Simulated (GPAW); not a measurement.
# Angle-resolved view of the (001) face of hcp Ti (6-atom slab), part 2 of 4

How far below the vacuum do the levels of the (001) face of hcp Ti (6-atom slab) lie, and where along the normal do they sit?

GPAW 26.7.0; DFT, PBEsol, PAW datasets of GPAW, plane waves, scalar-relativistic.

So far: Set-up; The crystal that the slab is cut from.

### 3. Relaxing the atoms

System of this step: Ti. The cell holds 6 atoms: 6 Ti. Its edges and angles: a = 2.950 Å, b = 2.950 Å, c = 25.700 Å, α = 90.0°, β = 90.0°, γ = 120.0°. It derives from Ti. How the cell was made: stoichiometric; both faces alike. Regions: L1, 1 atom (1 Ti); L2, 1 atom (1 Ti); L3, 1 atom (1 Ti); mid, 1 atom (1 Ti); rest, 2 atoms (2 Ti). Vacuum lies along c.

Levels and vacuum steps follow bond lengths, so the atoms are relaxed first. 2 atoms are held to stand for the bulk.

Contents of run.py:

```python
import json
import numpy as np
from ase import Atoms
from ase.parallel import paropen
from gpaw import GPAW, PW, FermiDirac, Mixer, MixerDif, setup_paths
from ase.constraints import FixAtoms
from ase.optimize import BFGS

setup_paths.insert(0, '.')
atoms = Atoms(['Ti', 'Ti', 'Ti', 'Ti', 'Ti', 'Ti'],
              cell=[[2.95, 0.0, 0.0], [-1.475, 2.554775, 0.0], [0.0, 0.0, 25.7]],
              scaled_positions=[[0.333333, 0.666667, 0.727626], [0.666667, 0.333333, 0.636576], [0.333333, 0.666667, 0.545525], [0.666667, 0.333333, 0.454475], [0.333333, 0.666667, 0.363424], [0.666667, 0.333333, 0.272374]],
              pbc=(True, True, True))
params = dict(mode=PW(420),
              xc='PBEsol',
              kpts={'size': (12, 12, 1), 'gamma': True},
              occupations=FermiDirac(0.05),
              nbands=-8,
              maxiter=200,
              txt='gs.txt',
              mixer=Mixer(0.05, 8, 80))
atoms.set_constraint(FixAtoms([2, 3]))
atoms.calc = calc = GPAW(**params)
opt = BFGS(atoms, trajectory='relax.traj', logfile='relax.log')
done = opt.run(fmax=0.03, steps=45)
atoms.get_potential_energy()
ef = calc.get_fermi_level()
nk, ns = len(calc.get_ibz_k_points()), calc.get_number_of_spins()
out = dict(free=atoms.get_potential_energy(force_consistent=True), ef=ef, nel=calc.get_number_of_electrons(), cell=atoms.cell[:], frac=atoms.get_scaled_positions(wrap=False),
           eig=[[calc.get_eigenvalues(k, s) for k in range(nk)] for s in range(ns)], forces=atoms.get_forces(apply_constraint=False), done=bool(done))
out['v'] = calc.get_electrostatic_potential().mean(axis=(0, 1))
with paropen('out.json', 'w') as f:
    json.dump(out, f, default=lambda a: a.tolist())
```

On the command line:

```sh
$ gpaw-setup -f PBEsol Ti > setup.log
$ OMP_NUM_THREADS=1 mpirun -n 4 gpaw python run.py > run.log
```

Numbers of over 12 decimals in the logs are rounded to 6 here.

What it wrote:

```text
__  _  _
 | _ |_)|_||  |
 |__||  | ||/\| - 26.7.0

units:  Angstrom and eV
cores:  4
OpenMP: True

Versions:

Paths:

Git-hashes:

OMP_NUM_THREADS: 1

Environment variables:
  GPAW_CPUPY:          False
  GPAW_DEBUG:          False
  GPAW_MPI_BACKEND:    cgpaw
  GPAW_MPI_OPTIONS:    None
  GPAW_NO_C_EXTENSION: False
  GPAW_NO_GPU_MPI:     False
  GPAW_TRACE:          False
  GPAW_USE_GPUS:       False

Input parameters:
  mode=PW(ecut=420.0),
  kpts=MonkhorstPack(size=(12, 12, 1), gamma=True),
  maxiter=200,
  mixer=Pulay(name='pulay', nmaxold=8, beta=0.05, weight=80, sigma=0.015, g_ss=None),
  nbands=-8,
  occupations=Occupations(name='fermi-dirac', width=0.05, fixmagmom=False),
  xc=XC(name='PBEsol')

Diagonalizing LCAO Hamiltonian
Converting LCAO to pw mode

        Ti

          Ti

        Ti

          Ti

        Ti

          Ti

Atoms  # Å, Bohr magnetons
|   | symbol |         x |        y |         z |    initial magnetic moments |
|---|--------|-----------|----------|-----------|-----------------------------|
| 0 |     Ti | -0.000001 | 1.703184 | 18.699988 | ( 0.0000,  0.0000,  0.0000) |
| 1 |     Ti |  1.475001 | 0.851591 | 16.360003 | ( 0.0000,  0.0000,  0.0000) |
| 2 |     Ti | -0.000001 | 1.703184 | 14.019993 | ( 0.0000,  0.0000,  0.0000) |
| 3 |     Ti |  1.475001 | 0.851591 | 11.680008 | ( 0.0000,  0.0000,  0.0000) |
| 4 |     Ti | -0.000001 | 1.703184 |  9.339997 | ( 0.0000,  0.0000,  0.0000) |
| 5 |     Ti |  1.475001 | 0.851591 |  7.000012 | ( 0.0000,  0.0000,  0.0000) |

Unit cell  # Å
| periodic |         x |        y |         z |   lengths |     angles |
|----------|-----------|----------|-----------|-----------|------------|
|      yes |  2.950000 | 0.000000 |  0.000000 |  2.950000 |  90.000000 |
|      yes | -1.475000 | 2.554775 |  0.000000 |  2.950000 |  90.000000 |
|      yes |  0.000000 | 0.000000 | 25.700000 | 25.700000 | 119.999999 |

Number of symmetries: 2
Symmetry operations  # r_c * U_cc + t_c -> r_c
|   | kind |            matrix            |
|---|------|------------------------------|
| 0 |  E   |  1, 0, 0,  0, 1, 0,  0, 0, 1 |
| 1 |  i   | -1, 0, 0,  0,-1, 0,  0, 0,-1 |

BZ-sampling:
  Number of BZ points: 144
  Number of IBZ points: 74

  Monkhorst-Pack size: [12, 12, 1]
  Monkhorst-Pack shift: [0.041667, 0.041667, 0.0]

K-points  # in reciprocal-cell coordinates
|     |                                coordinates |     weight |
|-----|--------------------------------------------|------------|
|   0 | ( -0.00000000,  -0.00000000,   0.00000000) | 0.00694444 |
|   1 | ( -0.00000000,   0.08333333,   0.00000000) | 0.01388889 |
|   2 | ( -0.00000000,   0.16666667,   0.00000000) | 0.01388889 |
|   3 | ( -0.00000000,   0.25000000,   0.00000000) | 0.01388889 |
|   4 | ( -0.00000000,   0.33333333,   0.00000000) | 0.01388889 |
|   5 | ( -0.00000000,   0.41666667,   0.00000000) | 0.01388889 |
|   6 | ( -0.00000000,   0.50000000,   0.00000000) | 0.00694444 |
|   7 | (  0.08333333,  -0.41666667,   0.00000000) | 0.01388889 |
|   8 | (  0.08333333,  -0.33333333,   0.00000000) | 0.01388889 |
|   9 | (  0.08333333,  -0.25000000,   0.00000000) | 0.01388889 |
| ... |                                            |            |
|  73 | (  0.50000000,   0.50000000,   0.00000000) | 0.00694444 |

Plane wave coefficients: 3845
Cutoff: 420.0 eV

Spin-components: 1 (collinear spins)
Bands:           44
Projectors:      36
Spin-degeneracy: 2
Datatype:        complex128

  Storage: CPU
  Wave functions: 193_224_064 bytes (48_306_016 per core)
  Projectors: 92_220_576 bytes (23_055_144 per core)

Parallelization:
  kpt:    4
  domain: 1
  band:   1

Density:
  Valence electrons: 72.0
  Components: 1
  Grid points: [ 14  14 125]
  Charge: 0.0  # |e|

Potential:
  Grid points: [ 14  14 125]

species:
  Ti:
    name:    Titanium
    Z:       22.0
    valence: 12
    core:    10
    charge:  0.0  # [|e|]
    compensation charges:
      type: gauss
      rc: 0.38  # [Å]
      lmax: 2
    cutoffs:
      filter: 2.23  # [Å]
      core: 1.02  # [Å]
    projectors
    | kind |    occ | energy [eV] | rcut [Å] |
    |------|--------|-------------|----------|
    |   3s |  2.000 |     -62.441 |    1.270 |
    |   4s |  2.000 |      -4.477 |    1.270 |
    |   3p |  6.000 |     -38.776 |    1.058 |
    |   4p |  0.000 |      -1.449 |    1.058 |
    |   3d |  2.000 |      -4.275 |    1.058 |
    |    d |        |      22.937 |    1.058 |

    Using partial waves for Ti as LCAO basis

Reference energy: -139186.485887  # eV

eigensolver:
  PPCG
  Converge bands: occupied
  niter=2

density mixing:
  Pulay-Mixer
  Linear mixing parameters: 0.05
  Old densities: 8
  Fourier metric: weight=80, sigma=0.015

occupation numbers:
  Fermi-Dirac:
    width: 0.0500  # eV

poisson solver:
  ecut: 3360.0  # eV

xc functional:
  name: PBEsol with 2 nearest neighbor stencil

Initialization done in: 1.993 s

convergence criteria:
- Maximum [total energy] change in last 3 cyles: 0.0005 eV / valence electron
- Maximum integral of absolute [dens]ity change: 0.0001 electrons / valence electron
- Maximum integral of absolute [eigenst]ate change: 4e-08 eV^2 / valence electron
maximum number of iterations: 200

SCF iterations
|iter     |     time |      energy | eigst |  dens |
|---------|----------|-------------|-------|-------|
|iter:   1|       0s |  -43.821203 | +0.07 |       |
|iter:   2|       1s |  -51.621254 | +0.25 | -1.09 |
|iter:   3|       3s |  -41.913300 | -0.50 | -0.78 |
|iter:   4|       5s |  -41.571140 | -1.36 | -1.21 |
|iter:   5|       6s |  -40.609833 | -0.67 | -1.28 |
|iter:   6|       8s |  -40.585405 | -1.80 | -1.66 |
|iter:   7|      10s |  -40.530562 | -1.65 | -1.69 |
|iter:   8|      11s |  -40.526612 | -2.07 | -1.90 |
|iter:   9|      13s |  -40.540327c| -2.37 | -1.93 |
|iter:  10|      15s |  -40.533978c| -2.67 | -2.12 |
|iter:  11|      16s |  -40.533126c| -3.40 | -2.63 |
|iter:  12|      18s |  -40.533476c| -4.01 | -2.71 |
|iter:  13|      20s |  -40.534342c| -3.71 | -2.77 |
|iter:  14|      21s |  -40.533754c| -4.21 | -2.96 |
|iter:  15|      23s |  -40.533788c| -4.92 | -3.35 |
|iter:  16|      24s |  -40.533900c| -5.01 | -3.37 |
|iter:  17|      26s |  -40.533889c| -5.25 | -3.45 |
|iter:  18|      28s |  -40.533871c| -5.67 | -3.70 |
|iter:  19|      29s |  -40.533887c| -5.87 | -3.77 |
|iter:  20|      31s |  -40.533878c| -6.20 | -3.89 |
|iter:  21|      33s |  -40.533894c| -6.45 | -3.93 |
|iter:  22|      34s |  -40.533881c| -6.20 | -3.93 |
|iter:  23|      36s |  -40.533895c| -6.53 | -4.01c|
|iter:  24|      38s |  -40.533906c| -6.60 | -4.23c|
[...]
Fermi level: 2.597
Eigenvalues  # (at kpt = [-0.000, -0.000, 0.000])
| band index |      eig [eV] | occ [0-2] |
|------------|---------------|-----------|
[...]
|        ... |               |           |
[...]
|        ... |               |           |
[...]
No gap
No difference between direct/indirect transitions

Forces  # eV/Ang
|        x |        y |        z |
|----------|----------|----------|
[...]
Force computation time: 0.203  # s

[...]
Ti

          Ti

Atoms  # Å, Bohr magnetons
|   | symbol |         x |        y |         z |    initial magnetic moments |
|---|--------|-----------|----------|-----------|-----------------------------|
[...]
| 4 |     Ti |  0.000019 | 1.703171 |  9.364242 | ( 0.0000,  0.0000,  0.0000) |
| 5 |     Ti |  1.474986 | 0.851603 |  7.255651 | ( 0.0000,  0.0000,  0.0000) |

Unit cell  # Å
| periodic |         x |        y |         z |   lengths |     angles |
|----------|-----------|----------|-----------|-----------|------------|
|      yes |  2.950000 | 0.000000 |  0.000000 |  2.950000 |  90.000000 |
|      yes | -1.475000 | 2.554775 |  0.000000 |  2.950000 |  90.000000 |
|      yes |  0.000000 | 0.000000 | 25.700000 | 25.700000 | 119.999999 |

Initialization done in: 0.346 s

convergence criteria:
- Maximum [total energy] change in last 3 cyles: 0.0005 eV / valence electron
- Maximum integral of absolute [dens]ity change: 0.0001 electrons / valence electron
- Maximum integral of absolute [eigenst]ate change: 4e-08 eV^2 / valence electron
maximum number of iterations: 200

SCF iterations
|iter     |     time |      energy | eigst |  dens |
|---------|----------|-------------|-------|-------|
|iter:   1|     394s |  -47.231965 | -0.14 |       |
[...]
|iter:   6|     403s |  -40.847752 | -1.63 | -2.05 |
|iter:   7|     405s |  -40.820747 | -2.41 | -1.73 |
[...]
|iter:   9|     408s |  -40.789542 | -2.20 | -1.78 |
|iter:  10|     410s |  -40.756149 | -2.65 | -1.91 |
|iter:  11|     412s |  -40.749748 | -2.81 | -2.26 |
[...]
|iter:  21|     430s |  -40.749886c| -5.50 | -3.85 |
[...]
|iter:  27|     440s |  -40.749882c| -7.36 | -4.74c|
|iter:  28|     441s |  -40.749881c| -7.47c| -4.85c|

Converged in 28 steps
SCF loop duration: 48.739 s (1.741 s/step)
Energy contributions relative to reference atoms: (reference = -139186.485887)

Energy contributions:
  Kinetic:          26.691187
  Coulomb:         -25.652728
  Zero:              0.180569
  External:          0.000000
  Xc:              -41.933159
  Entropy:          -0.071501
  Spinorbit:         0.000000
  ----------------------------
  Free energy:     -40.785631
  Extrapolated:    -40.749881

dipole moment: (0.000008, 0.000014, 0.000140)  # |e|*Ang

Fermi level: 2.584
Eigenvalues  # (at kpt = [-0.000, -0.000, 0.000])
| band index |      eig [eV] | occ [0-2] |
|------------|---------------|-----------|
[...]
|        ... |               |           |
[...]
|        ... |               |           |
[...]
No gap
No difference between direct/indirect transitions

Forces  # eV/Ang
|        x |        y |        z |
|----------|----------|----------|
[...]
| -0.00002 |  0.00002 |  0.05037 |  # Ti   4
|  0.00002 | -0.00001 | -0.05728 |  # Ti   5

Force computation time: 0.204  # s

        Ti

          Ti

        Ti

          Ti

        Ti

          Ti

Atoms  # Å, Bohr magnetons
|   | symbol |         x |        y |         z |    initial magnetic moments |
|---|--------|-----------|----------|-----------|-----------------------------|
| 0 |     Ti |  0.000013 | 1.703173 | 18.452481 | ( 0.0000,  0.0000,  0.0000) |
| 1 |     Ti |  1.474982 | 0.851603 | 16.335495 | ( 0.0000,  0.0000,  0.0000) |
| 2 |     Ti | -0.000001 | 1.703184 | 14.019993 | ( 0.0000,  0.0000,  0.0000) |
| 3 |     Ti |  1.475001 | 0.851591 | 11.680008 | ( 0.0000,  0.0000,  0.0000) |
| 4 |     Ti |  0.000018 | 1.703172 |  9.364505 | ( 0.0000,  0.0000,  0.0000) |
| 5 |     Ti |  1.474987 | 0.851602 |  7.247519 | ( 0.0000,  0.0000,  0.0000) |

Unit cell  # Å
| periodic |         x |        y |         z |   lengths |     angles |
|----------|-----------|----------|-----------|-----------|------------|
|      yes |  2.950000 | 0.000000 |  0.000000 |  2.950000 |  90.000000 |
|      yes | -1.475000 | 2.554775 |  0.000000 |  2.950000 |  90.000000 |
|      yes |  0.000000 | 0.000000 | 25.700000 | 25.700000 | 119.999999 |

Initialization done in: 0.348 s

convergence criteria:
- Maximum [total energy] change in last 3 cyles: 0.0005 eV / valence electron
- Maximum integral of absolute [dens]ity change: 0.0001 electrons / valence electron
- Maximum integral of absolute [eigenst]ate change: 4e-08 eV^2 / valence electron
maximum number of iterations: 200

SCF iterations
|iter     |     time |      energy | eigst |  dens |
|---------|----------|-------------|-------|-------|
|iter:   1|     443s |  -40.807937 | -2.16 |       |
|iter:   2|     445s |  -41.297588 | -1.17 | -1.83 |
|iter:   3|     447s |  -40.745393 | -1.68 | -1.37 |
|iter:   4|     449s |  -40.748609 | -2.54 | -2.55 |
|iter:   5|     451s |  -40.749626c| -3.15 | -2.96 |
|iter:   6|     452s |  -40.749925c| -3.51 | -3.16 |
|iter:   7|     454s |  -40.750033c| -4.00 | -3.46 |
|iter:   8|     456s |  -40.750170c| -4.35 | -3.33 |
|iter:   9|     458s |  -40.750176c| -4.83 | -3.80 |
|iter:  10|     460s |  -40.750241c| -5.11 | -3.77 |
|iter:  11|     461s |  -40.750211c| -5.48 | -3.86 |
|iter:  12|     463s |  -40.750177c| -5.65 | -4.28c|
|iter:  13|     465s |  -40.750193c| -6.09 | -4.18c|
|iter:  14|     467s |  -40.750204c| -6.39 | -4.47c|
|iter:  15|     469s |  -40.750202c| -6.68 | -4.82c|
|iter:  16|     470s |  -40.750199c| -6.91 | -4.88c|
|iter:  17|     472s |  -40.750200c| -7.16 | -4.88c|
|iter:  18|     473s |  -40.750204c| -7.35 | -4.98c|
|iter:  19|     474s |  -40.750204c| -7.59c| -5.35c|

Converged in 19 steps
SCF loop duration: 32.526 s (1.712 s/step)
Energy contributions relative to reference atoms: (reference = -139186.485887)

Energy contributions:
  Kinetic:          26.313861
  Coulomb:         -25.387613
  Zero:              0.181286
  External:          0.000000
  Xc:              -41.821739
  Entropy:          -0.071997
  Spinorbit:         0.000000
  ----------------------------
  Free energy:     -40.786202
  Extrapolated:    -40.750204

dipole moment: (0.000008, 0.000014, 0.000142)  # |e|*Ang

Fermi level: 2.584
Eigenvalues  # (at kpt = [-0.000, -0.000, 0.000])
| band index |      eig [eV] | occ [0-2] |
|------------|---------------|-----------|
[...]
|        ... |               |           |
[...]
|         33 |         3.037 |     0.000 |
|         34 |         3.147 |     0.000 |
|         35 |         3.148 |     0.000 |
|         36 |         3.161 |     0.000 |
|         37 |         3.162 |     0.000 |
|         38 |         3.257 |     0.000 |
|         39 |         3.258 |     0.000 |
|        ... |               |           |
|         43 |         3.536 |     0.000 |

No gap
No difference between direct/indirect transitions

Forces  # eV/Ang
|        x |        y |        z |
|----------|----------|----------|
| -0.00002 |  0.00001 |  0.01130 |  # Ti   0
|  0.00002 | -0.00001 | -0.00734 |  # Ti   1
|  0.00002 | -0.00001 | -0.30268 |  # Ti   2
| -0.00002 |  0.00001 |  0.30268 |  # Ti   3
| -0.00002 |  0.00001 |  0.00734 |  # Ti   4
|  0.00002 | -0.00001 | -0.01130 |  # Ti   5

Force computation time: 0.203  # s

timing:  # [seconds]
  Total:  478.368  # ━━━━━━━━━━━━━━━━━━━━━━━━━━━━━━━━━━━━━━━━━━━━━━━━━━━━━━━━
  Init:     1.765  #
  SCF:    470.746  # ━━━━━━━━━━━━━━━━━━━━━━━━━━━━━━━━━━━━━━━━━━━━━━━━━━━━━━━
  Forces:   2.133  #
  Move:     3.315  # ╸

Max RSS: 278.090  # MiB
```

It took 8 min on 4 MPI ranks of AMD EPYC 9R45, shared host; 32 min of CPU time.

Step by step:

```
step  energy less that of the first step (eV)  largest force (eV/Å)
   1                                   0.0000                0.7773
   2                                  -0.0275                0.7464
   3                                  -0.0170                1.3302
   4                                  -0.1626                0.3806
   5                                  -0.1799                0.1918
   6                                  -0.1831                0.1834
   7                                  -0.1850                0.2025
   8                                  -0.2001                0.2801
   9                                  -0.2108                0.2121
  10                                  -0.2160                0.0573
  11                                  -0.2163                0.0113
```

The atoms that moved most (Å):

```
atom     dx     dy      dz  length
 Ti1  0.000  0.000  -0.248   0.248
 Ti6  0.000  0.000   0.248   0.248
 Ti5  0.000  0.000   0.025   0.025
 Ti2  0.000  0.000  -0.025   0.025
```

The relaxed structure:

```xyz
6
Lattice="2.9500 0.0000 0.0000 -1.4750 2.5548 0.0000 0.0000 0.0000 25.7000" Properties=species:S:1:pos:R:3
Ti    0.0000    1.7032   18.4525
Ti    1.4750    0.8516   16.3355
Ti    0.0000    1.7032   14.0200
Ti    1.4750    0.8516   11.6800
Ti    0.0000    1.7032    9.3645
Ti    1.4750    0.8516    7.2475
```

Numbers from this step:

```yaml
free_energy: -40.79 eV
fermi_energy: 2.584 eV
work_function_upper_face: 4.454 eV
work_function_lower_face: 4.454 eV
```

The relaxation ends 36 meV an atom lower, with a reported largest force of 0.011 eV/Å.

(Part 2 of 4 ends here.)

[Logs are printed without paths, hosts, clocks, repeated set-up lines and the standing remarks that a program may print on its own settings, such as how far it seeks lower states.]

[Hosts, paths, dates, database ids (printed as entryN), source tags and the programs' standing remarks are cut or masked in the printed files.]

[Maps of the electrostatic potential energy from the unnamed code leave out the sawtooth potential of an applied field or a dipole correction, so their vacuum need not be flat; work functions include it.]
